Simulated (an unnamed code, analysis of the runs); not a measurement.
**A single-molecule junction: (CH2)6 chain with thiolate ends, between Au (111) faces with adatoms**

Where do the molecule's levels lie against the Fermi level, and what passes?

The experiment to be reproduced. Published conductances of hexanedithiol on gold spread over two decades, from 2 × 10⁻⁵ to 2 × 10⁻³ G0 (as collected in arXiv:0802.0629).

Main program and level: unnamed code; DFT PBE, plane waves, PAW; relaxation of a junction, electrodes held but for their tips, in the first sound run; inputs show where later runs differ.

This is a report of a sequence of runs, with most program output left out.

## 1. The starting structure

The cell holds 94 atoms: 74 Au, 2 S, 6 C and 12 H. Cell: a = 8.825 Å, b = 8.825 Å, c = 33.184 Å, α = 90.0°, β = 90.0°, γ = 60.0°. Electrodes: Au (111) 3x3 face with an adatom; the apex atoms were set 11.904 Å apart; the free molecule is SCCCCCCS. Regions: lower lead, 37 atoms (37 Au); bridge, 20 atoms (2 S, 6 C and 12 H); upper lead, 37 atoms (37 Au). The structure is stacked along c, and the current runs across the ab planes.

## 2. Relaxing the junction

The bridge and the electrodes' tips relax, while 72 atoms stay at the lead's spacing, so that the ends still repeat as a lead.

input.yaml reads:

```yaml
crystal:
  lattice:
    - [8.8246926292, 0.0, 0.0]
    - [4.4123463146, 7.6424079975, 0.0]
    - [0.0, 0.0, 33.1838060579]
  atoms:
    - { symbol: Au, position: [0.722222222, 0.722222222, 0.0] }
    - { symbol: Au, position: [0.722222222, 0.055555556, 0.0] }
    - { symbol: Au, position: [0.722222222, 0.388888889, 0.0] }
    - { symbol: Au, position: [0.055555556, 0.722222222, 0.0] }
    - { symbol: Au, position: [0.055555556, 0.055555556, 0.0] }
    - { symbol: Au, position: [0.055555556, 0.388888889, 0.0] }
    - { symbol: Au, position: [0.388888889, 0.722222222, 0.0] }
    - { symbol: Au, position: [0.388888889, 0.055555556, 0.0] }
    - { symbol: Au, position: [0.388888889, 0.388888889, 0.0] }
    - { symbol: Au, position: [0.833333333, 0.833333333, 0.072377988] }
    - { symbol: Au, position: [0.833333333, 0.166666667, 0.072377988] }
    - { symbol: Au, position: [0.833333333, 0.5, 0.072377988] }
    - { symbol: Au, position: [0.166666667, 0.833333333, 0.072377988] }
    - { symbol: Au, position: [0.166666667, 0.166666667, 0.072377988] }
    - { symbol: Au, position: [0.166666667, 0.5, 0.072377988] }
    - { symbol: Au, position: [0.5, 0.833333333, 0.072377988] }
    - { symbol: Au, position: [0.5, 0.166666667, 0.072377988] }
    - { symbol: Au, position: [0.5, 0.5, 0.072377988] }
    - { symbol: Au, position: [0.944444444, 0.944444444, 0.144755976] }
    - { symbol: Au, position: [0.944444444, 0.277777778, 0.144755976] }
    - { symbol: Au, position: [0.944444444, 0.611111111, 0.144755976] }
    - { symbol: Au, position: [0.277777778, 0.944444444, 0.144755976] }
    - { symbol: Au, position: [0.277777778, 0.277777778, 0.144755976] }
    - { symbol: Au, position: [0.277777778, 0.611111111, 0.144755976] }
    - { symbol: Au, position: [0.611111111, 0.944444444, 0.144755976] }
    - { symbol: Au, position: [0.611111111, 0.277777778, 0.144755976] }
    - { symbol: Au, position: [0.611111111, 0.611111111, 0.144755976] }
    - { symbol: Au, position: [0.055555556, 0.055555556, 0.217133964] }
    - { symbol: Au, position: [0.055555556, 0.388888889, 0.217133964] }
    - { symbol: Au, position: [0.055555556, 0.722222222, 0.217133964] }
[... 58 atom lines left out ...]
    - { symbol: Au, position: [0.944444444, 0.611111111, 0.927622012] }
    - { symbol: Au, position: [0.944444444, 0.944444444, 0.927622012] }
    - { symbol: Au, position: [0.944444444, 0.277777778, 0.927622012] }
    - { symbol: Au, position: [0.277777778, 0.611111111, 0.927622012] }
    - { symbol: Au, position: [0.277777778, 0.944444444, 0.927622012] }
    - { symbol: Au, position: [0.277777778, 0.277777778, 0.927622012] }
kpoints:
  mp_grid: { grid: [2, 2, 1] }
scf:
  occupations: { method: fermi_dirac, width: 0.1 }
hamiltonian:
  xc: pbe
relax:
  constraints:
    - { sites: [0, 1, 2, 3, 4, 5, 6, 7, 8, 9, 10, 11, 12, 13, 14, 15, 16, 17, 18, 19, 20, 21, 22, 23, 24, 25, 26, 27, 28, 29, 30, 31, 32, 33, 34, 35, 58, 59, 60, 61, 62, 63, 64, 65, 66, 67, 68, 69, 70, 71, 72, 73, 74, 75, 76, 77, 78, 79, 80, 81, 82, 83, 84, 85, 86, 87, 88, 89, 90, 91, 92, 93] }
  f_tol: 0.05
  max_steps: 35
```

Launch:

```sh
dft run input.yaml --threads 16 --pin off --max-ram 61440MiB --backend cuda --events-out ev --progress --plain --runs-dir out
```

The job ended after 45 s (1 × NVIDIA GB200 with 16 threads of Arm Neoverse V2, shared host; peak memory 1.8 GiB; 2.2 min of CPU time).

The steps of the relaxation (22 of 27):

| step | energy less that of the first step (eV) | largest force component (eV/Å) |
| --- | --- | --- |
| 1 | 0.0000 | 0.6577 |
| 2 | -0.0912 | 1.0106 |
| 3 | -0.1853 | 0.2607 |
| 5 | -0.2152 | 0.0302 |
| 6 | -0.2152 | 0.0301 |
| 7 | -0.2256 | 0.0918 |
| 8 | -0.2313 | 0.0592 |
| 10 | -0.2395 | 0.0644 |
| 11 | -0.2414 | 0.0726 |
| 12 | -0.2426 | 0.1065 |
| 13 | -0.2439 | 0.1037 |
| 15 | -0.2461 | 0.0421 |
| 16 | -0.2469 | 0.0468 |
| 17 | -0.2476 | 0.0541 |
| 18 | -0.2485 | 0.0632 |
| 20 | -0.2504 | 0.0716 |
| 21 | -0.2511 | 0.0731 |
| 22 | -0.2522 | 0.0640 |
| 23 | -0.2537 | 0.0638 |
| 25 | -0.2550 | 0.0797 |
| 26 | -0.2564 | 0.0314 |
| 27 | -0.2564 | 0.0310 |

The atoms that moved most (Å):

| atom | dx | dy | dz | length |
| --- | --- | --- | --- | --- |
| H57 | 0.118 | 1.368 | -0.047 | 1.374 |
| H54 | 0.440 | 1.223 | -0.042 | 1.300 |
| H47 | 1.126 | 0.463 | -0.132 | 1.224 |
| H55 | -0.354 | 1.082 | -0.056 | 1.140 |
| H48 | 1.070 | 0.345 | -0.087 | 1.127 |
| H49 | 0.647 | 0.894 | -0.165 | 1.116 |
| C43 | 0.095 | 0.899 | -0.028 | 0.905 |
| C44 | 0.118 | 0.879 | -0.021 | 0.887 |

Numbers from this step:

```yaml
energy_at_zero_smearing: -976544.2242 eV
```

The largest force component on a free atom ends at 0.031 eV/Å, under the limit of 0.05. The apex atoms end 11.98 Å apart, and their nearest bridge atoms lie at 2.28 Å (Au–S) and 2.27 Å (Au–S).

## 3. Transmission between the leads

This step: DFT PBE, plane waves, PAW; transmission of a junction between electrodes (unnamed code).

The cell is now read as a scatterer between two semi-infinite leads, named by two sites one period apart. The scattering states in its self-consistent potential are matched to the leads' states at each energy. A mesh across the current samples the surface zone of the faces.

input.yaml, as its differences from that of step 2:

```diff
@@ -44,3 +44,3 @@
 kpoints:
-  mp_grid: { grid: [2, 2, 1] }
+  mp_grid: { grid: [4, 4, 1] }
 scf:
@@ -49,6 +49,12 @@
   xc: pbe
-relax:
-  constraints:
-    - { sites: [0, 1, 2, 3, 4, 5, 6, 7, 8, 9, 10, 11, 12, 13, 14, 15, 16, 17, 18, 19, 20, 21, 22, 23, 24, 25, 26, 27, 28, 29, 30, 31, 32, 33, 34, 35, 58, 59, 60, 61, 62, 63, 64, 65, 66, 67, 68, 69, 70, 71, 72, 73, 74, 75, 76, 77, 78, 79, 80, 81, 82, 83, 84, 85, 86, 87, 88, 89, 90, 91, 92, 93] }
-  f_tol: 0.05
-  max_steps: 35
+output:
+  transmission:
+    leads: [[85, 0]]
+    e_range: [-1.54, 1.54]
+    de: 0.035
+    kmesh: [6, 6]
+  dos: { projected: true, e_range: [-5, 4] }
+  write_potential: true
+  write_density: true
+  volumetric_format: npy
+  elf: true
```

Atom lines that are left out differ too.

Elapsed: 8.1 min, on 1 × NVIDIA GB200 with 16 threads; peak memory 38 GiB; 81 min of CPU time.

Numbers from this step:

```yaml
energy_at_zero_smearing: -976546.5200 eV
transmission_at_the_energy_nearest_the_fermi_level_one_spin: 5.26e-4
step_of_the_lead_s_hamiltonian: 22.1 meV
conductance_of_the_junction: 8.90e-4 G₀
conductance_of_the_bulk_lead_a_3x3_cell_mean_over_the_mesh: 7.243 G₀
channels_of_the_bulk_lead_one_spin_mean_over_the_mesh: 7.25
```

Table of transmission, one spin by energy, zero at the Fermi level:

| energy (eV) | transmission, one spin |
| --- | --- |
| -1.505 | 7.3e-4 |
| -1.400 | 0.00132 |
| -1.295 | 0.00181 |
| -1.190 | 0.0018 |
| -1.085 | 0.00148 |
| -1.015 | 0.00126 |
| -0.910 | 0.00102 |
| -0.805 | 9.2e-4 |
| -0.700 | 9.9e-4 |
| -0.595 | 0.00155 |
| -0.490 | 0.00462 |
| -0.385 | 0.0189 |
| -0.315 | 0.0135 |
| -0.210 | 0.00303 |
| -0.140 | 0.00740 |
| -0.105 | 9.9e-4 |
| 0.000 | 5.3e-4 |
| 0.105 | 0.00799 |
| 0.210 | 1.9e-4 |
| 0.315 | 1.5e-4 |
| 0.385 | 1.4e-4 |
| 0.490 | 2.4e-4 |
| 0.595 | 1.1e-4 |
| 0.700 | 1.6e-4 |
| 0.805 | 6.1e-5 |
| 0.910 | 5.0e-5 |
| 1.015 | 5.0e-5 |
| 1.085 | 5.1e-5 |
| 1.190 | 5.7e-5 |
| 1.295 | 8.3e-5 |
| 1.400 | 1.8e-5 |
| 1.505 | 2.4e-5 |

The open channels of the lead, one spin by energy, zero at the Fermi level:

energy (eV), open channels of the lead, one spin and a bar from the least value:
```
    -1.54       4.69 
    -1.47       4.69 
    -1.36       5.19 #####
    -1.29       5.19 #####
    -1.19       5.53 ########
    -1.12       5.53 ########
    -1.05       5.86 ###########
    -0.94       6.03 ############
    -0.88       6.03 ############
    -0.81       6.03 ############
    -0.70       6.08 #############
    -0.63       6.08 #############
    -0.53       6.42 ################
    -0.46       6.42 ################
    -0.39       6.75 ###################
    -0.28       7.42 #########################
    -0.21       7.25 ########################
    -0.14       7.25 ########################
    -0.04       7.25 ########################
     0.00       7.25 ########################
     0.04       7.25 ########################
     0.14       7.25 ########################
     0.21       7.25 ########################
     0.28       7.25 ########################
     0.39       7.25 ########################
     0.46       7.25 ########################
     0.53       7.42 #########################
     0.63       7.75 ############################
     0.70       7.92 ##############################
     0.81       7.92 ##############################
     0.88       7.92 ##############################
     0.94       7.92 ##############################
     1.05       7.92 ##############################
     1.12       7.92 ##############################
     1.19       7.83 #############################
     1.29       7.83 #############################
     1.36       7.50 ##########################
     1.47       7.83 #############################
     1.54       7.83 #############################
```

Transmission over wavevector across the current, first component and second component. At 0.0000 eV from the Fermi level, one spin.

Ten even steps from '0' (0.26 × 1e-3) to '9' (1.03 × 1e-3):
```
113332
123982
127072
128932
123331
122222
```
Columns: wavevector across the current, first component (fraction of b1) from -0.5 to 0.333; rows upwards: second component (fraction of b2) from -0.5 to 0.333.

The planar mean of the electrostatic potential energy, less the Fermi level oscillates, so the rows of the table below give means over windows of 2.36 Å about each position, cut where the curve ends. Its maxima inside the range that stand out by 2 % of the span (Å: eV): 1.3: 0.594, 3.5: 0.853, 5.9: 0.715, 10.5: 4.79, 13.1: 4.59, 15.3: 4.46, 17.7: 4.50, 20.2: 4.86, 24.8: 0.969, 27.1: 0.897, 29.6: 0.841, 32.0: 0.907. Its minima: 2.4: -16.2, 4.9: -16.2, 7.2: -16.0, 12.1: 2.37, 14.3: 2.73, 16.4: 1.96, 18.7: 2.65, 23.6: -16.0, 26.1: -15.9, 28.5: -16.1, 30.7: -16.

Table of planar mean of the electrostatic potential energy, less the Fermi level by z; means over each step:

| z (Å) | planar mean of the electrostatic potential energy, less the Fermi level (eV) |
| --- | --- |
| 1.18 | -7.69 |
| 3.54 | -7.72 |
| 5.90 | -7.64 |
| 8.26 | -3.23 |
| 10.62 | 3.84 |
| 12.98 | 3.46 |
| 15.34 | 3.35 |
| 17.70 | 3.43 |
| 20.06 | 3.95 |
| 22.42 | -2.45 |
| 24.78 | -7.65 |
| 27.14 | -7.70 |
| 29.50 | -7.70 |
| 31.86 | -7.69 |

By hand: the program gives 1.0220 × 10^11 S/m² over the cell's cross-section of 67.44 Å² = 6.744 × 10^-19 m², so one cell conducts 6.893 × 10^-8 S. Divided by G0 = 2e²/h = 7.748 × 10^-5 S this is 8.9e-4 G0, a resistance of 14508 kΩ.

The conductance is 8.9e-4 G₀; the transmission at the nearest energy alone would give 5.3e-4 G₀, so T(E) varies within the thermal window. The value hangs on where a semilocal functional puts the molecule's levels, which is known only roughly. This chain holds gauche bonds, so it is not the stretched conformer. The lead's Hamiltonian steps by 22.1 meV, which the program lets pass, though it counts in the error estimate. The largest term of the program's error estimate is 326 %, from the steps of its leads' Hamiltonians or their offsets.

## 4. Conductance and thermopower from T(E)

This step: Landauer integrals over the computed T(E), interpolated linearly between its energies (analysis of the runs above).

Conductance and thermopower are moments of T(E) over the thermal window; sliding the window along E stands for a gate that leaves T(E) rigid.

Numbers from this step:

- conductance at 300 K, interpolated from T(E): 9.28e-4 G₀
- thermopower at 300 K: -56.53 μV/K
- Lorenz number over L0: 2.153

T(E) held rigid; rough near sharp steps of T(E). Conductance at 300 K against shift of the leads' level:

shift of the leads' level (eV), conductance at 300 K (G₀) and a bar:
```
   -1.200     0.0018 ####
   -1.100     0.0015 ###
   -0.950     0.0011 ##
   -0.850     0.0010 ##
   -0.750     0.0010 ##
   -0.650     0.0013 ###
   -0.500     0.0051 ###########
   -0.400     0.0143 ##############################
   -0.300     0.0114 ########################
   -0.150     0.0038 ########
   -0.050     0.0010 ##
    0.050     0.0019 ####
    0.150     0.0017 ####
    0.300     0.0002 
    0.400     0.0002 
    0.500     0.0004 #
    0.650     0.0001 
    0.750     0.0002 
    0.850     0.0001 
    0.950     0.0001 
    1.100     0.0001 
    1.200     0.0001
```

T(E) held rigid; rough near sharp steps of T(E). Thermopower at 300 K against shift of the leads' level:

shift of the leads' level (eV), thermopower at 300 K (μV/K) and a bar from the least value:
```
   -1.200          6 ##############
   -1.100         14 ###############
   -0.950         14 ###############
   -0.850          7 ##############
   -0.750         -8 ############
   -0.650        -41 #######
   -0.500        -92 
   -0.400        -32 ########
   -0.300         56 #####################
   -0.150         32 #################
   -0.050         88 #########################
    0.050        -91 
    0.150        123 ##############################
    0.300         39 ##################
    0.400        -29 #########
    0.500        -49 ######
    0.650         19 ################
    0.750         26 #################
    0.850         74 #######################
    0.950          5 ##############
    1.100         -6 ############
    1.200        -21 ##########
```

The two levels move by half the bias each and T(E) is held rigid. The current from the zero-bias T(E) by bias:

| bias (V) | current from the zero-bias T(E) (μA) |
| --- | --- |
| 0.000 | 0 |
| 0.100 | 0.00859 |
| 0.200 | 0.0249 |
| 0.300 | 0.0471 |
| 0.400 | 0.0662 |
| 0.500 | 0.0877 |
| 0.600 | 0.123 |
| 0.700 | 0.176 |
| 0.800 | 0.236 |
| 0.900 | 0.283 |
| 1.000 | 0.312 |
| 1.100 | 0.328 |
| 1.200 | 0.338 |
| 1.300 | 0.344 |
| 1.400 | 0.349 |
| 1.500 | 0.354 |
| 1.600 | 0.358 |
| 1.700 | 0.362 |
| 1.800 | 0.367 |
| 1.900 | 0.371 |
| 2.000 | 0.376 |

By hand, Mott's formula: S = −(π²k²T/3e) d ln T/dE, and π²k²T/3e = 7.33 μV/K × eV at 300 K. The computed T is 7.1e-4 at -0.070 eV and 0.00171 at +0.070 eV, so d ln T/dE ≈ 6.31 per eV and S ≈ -46.2 μV/K, against -56.5 from the integrals.

The thermopower is -56.5 μV/K. The Lorenz ratio is 2.15, where the Wiedemann-Franz law gives 1. These values rest on a semilocal level alignment and on the mesh across the current. Moving the level by up to 0.1 eV either way gives -91 to 97 μV/K.

## 5. The free molecule

This step: DFT PBE, plane waves, PAW; relaxed free molecule in a box (unnamed code).

System of this step: free molecule SCCCCCCS. The cell holds 22 atoms: 2 S, 6 C and 14 H. Its edges and angles: a = 18.940 Å, b = 11.980 Å, c = 12.010 Å, α = 90.0°, β = 90.0°, γ = 90.0°. Vacuum lies along a, b and c.

The free, neutral molecule, closed with hydrogen where the bridge has an open valence and else unchanged, gives a gap to hold against the spacing of the resonances in T(E).

input.yaml reads:

```yaml
crystal:
  lattice:
    - [18.94, 0.0, 0.0]
    - [0.0, 11.98, 0.0]
    - [0.0, 0.0, 12.01]
  atoms:
    - { symbol: S, position: [0.3073633524, 0.598650497, 0.6112004935] }
    - { symbol: C, position: [0.3335923373, 0.5401735831, 0.4779079071] }
    - { symbol: C, position: [0.4136460067, 0.5399243306, 0.4613546783] }
    - { symbol: C, position: [0.4524428683, 0.4581527065, 0.5381704843] }
    - { symbol: C, position: [0.5310677157, 0.4457882975, 0.5102954639] }
    - { symbol: C, position: [0.5739404518, 0.5517613883, 0.5337864249] }
    - { symbol: C, position: [0.6525442346, 0.5398566713, 0.5072486304] }
    - { symbol: S, position: [0.6981835858, 0.4462072565, 0.6019873462] }
    - { symbol: H, position: [0.237592397, 0.5860513697, 0.5969289872] }
    - { symbol: H, position: [0.3123942517, 0.4554167486, 0.4712774565] }
    - { symbol: H, position: [0.3088551388, 0.5904607449, 0.4125428388] }
    - { symbol: H, position: [0.4242803541, 0.5162748926, 0.3746877602] }
    - { symbol: H, position: [0.434257081, 0.6247570405, 0.4719293789] }
    - { symbol: H, position: [0.4277602609, 0.3756260434, 0.5308053376] }
    - { symbol: H, position: [0.4469995987, 0.4837161655, 0.6253570429] }
    - { symbol: H, position: [0.5370780479, 0.4218714577, 0.4226577298] }
    - { symbol: H, position: [0.5517672561, 0.3764038907, 0.5599985282] }
    - { symbol: H, position: [0.5534622088, 0.6199534039, 0.4822088996] }
    - { symbol: H, position: [0.566768855, 0.5776071655, 0.6206902097] }
    - { symbol: H, position: [0.6599932758, 0.5097338699, 0.421989683] }
    - { symbol: H, position: [0.6780074021, 0.6216767216, 0.5133850979] }
    - { symbol: H, position: [0.7625451938, 0.4583962498, 0.5570727437] }
kpoints:
  mp_grid: { grid: [1, 1, 1] }
scf:
  occupations: { method: fixed }
hamiltonian:
  xc: pbe
relax:
  f_tol: 0.03
  max_steps: 40
output:
  eigenvalues: true
  write_potential: true
  write_density: true
  volumetric_format: npy
```

Elapsed: 4.1 s, on 1 × NVIDIA GB200 with 16 threads; peak memory 1.4 GiB; 12 s of CPU time.

Step by step:

| step | energy less that of the first step (eV) | largest force component (eV/Å) |
| --- | --- | --- |
| 1 | 0.0000 | 0.5155 |
| 2 | -0.0348 | 0.1494 |
| 3 | -0.0403 | 0.0675 |
| 4 | -0.0419 | 0.0197 |
| 5 | -0.0423 | 0.0394 |
| 6 | -0.0426 | 0.0352 |
| 7 | -0.0428 | 0.0209 |
| 8 | -0.0428 | 0.0210 |

The atoms that moved most (Å):

| atom | dx | dy | dz | length |
| --- | --- | --- | --- | --- |
| H9 | 0.072 | 0.161 | 0.067 | 0.189 |
| H22 | -0.019 | 0.013 | 0.138 | 0.140 |
| S1 | 0.090 | -0.067 | 0.069 | 0.132 |
| S8 | -0.075 | -0.070 | -0.013 | 0.104 |
| H12 | -0.055 | -0.060 | -0.040 | 0.091 |
| H13 | -0.030 | -0.033 | -0.063 | 0.077 |
| H20 | 0.023 | 0.066 | -0.021 | 0.073 |
| H21 | 0.023 | 0.017 | 0.062 | 0.069 |

The relaxed structure:

```xyz
22
Lattice="18.9400 0.0000 0.0000 0.0000 11.9800 0.0000 0.0000 0.0000 12.0100" Properties=species:S:1:pos:R:3
S     5.9119    7.1052    7.4093
C     6.2979    6.4428    5.7362
C     7.8086    6.4254    5.5077
C     8.5723    5.4719    6.4320
C    10.0679    5.3503    6.1168
C    10.8740    6.6249    6.3850
C    12.3669    6.4981    6.0845
S    13.1482    5.2753    7.2169
H     4.5724    7.1817    7.2366
H     5.8858    5.4278    5.6506
H     5.8097    7.0845    4.9928
H     7.9811    6.1246    4.4604
H     8.1946    7.4519    5.6045
H     8.1116    4.4732    6.3617
H     8.4461    5.7879    7.4803
H    10.1983    5.0553    5.0611
H    10.4884    4.5266    6.7137
H    10.4890    7.4512    5.7669
H    10.7386    6.9339    7.4344
H    12.5231    6.1727    5.0467
H    12.8645    7.4648    6.2280
H    14.4236    5.5048    6.8285
```

This step gave:

```
HOMO LUMO gap : 4.546 eV
```

The free molecule's gap is 4.55 eV. In the junction the levels shift and broaden, so this is a guide to their spacing and no more.

## 6. Summary of results

```json
{
  "HOMO-LUMO gap of the free, neutral molecule": "4.55 eV",
  "conductance, PBE": "8.9e-4 G₀ (one error term of 326 %, so a rough value at best)",
  "thermopower, PBE": "-56.5 μV/K (rough, as the conductance is)",
  "conductance, measured": "2.0e-5 to 0.002 G₀ (as collected in arXiv:0802.0629)"
}
```

In words: The junction conducts 8.9e-4 G₀ at 300 K. The computed conductance of 8.9e-4 G₀ stands against 2.0e-5 to 0.002 G₀ measured, within the range given. One ideal geometry is set against a histogram over many junctions. The thermopower is negative: weighted over the thermal window, the transmission is larger above the Fermi level than below it, as where empty levels of the molecule and its contacts carry the current. Semilocal functionals put a molecule's frontier levels too near the Fermi level, so conductances off resonance usually come out too high. The mesh of 6 × 6 points across the current is coarse: where the lead's channel count steps, T(E) can show bumps that belong to the mesh. Transport is coherent and elastic here: the atoms are frozen, so scattering by vibrations plays no part. The (CH2)6 chain with thiolate ends is not all-trans: 3 backbone bonds are gauche, so it is another conformer than a stretched chain. Spin-orbit coupling is left out, which matters for the bands of heavy atoms. One term of the program's error estimate for a conductance, of a junction or of the perfect wire, reaches 326 % in this session.

[Logs are printed without paths, hosts, clocks, repeated set-up lines and the standing remarks that a program may print on its own settings, such as how far it seeks lower states.]

[Hosts, paths, dates, database ids (printed as entryN), source tags and the programs' standing remarks are cut or masked in the printed files.]
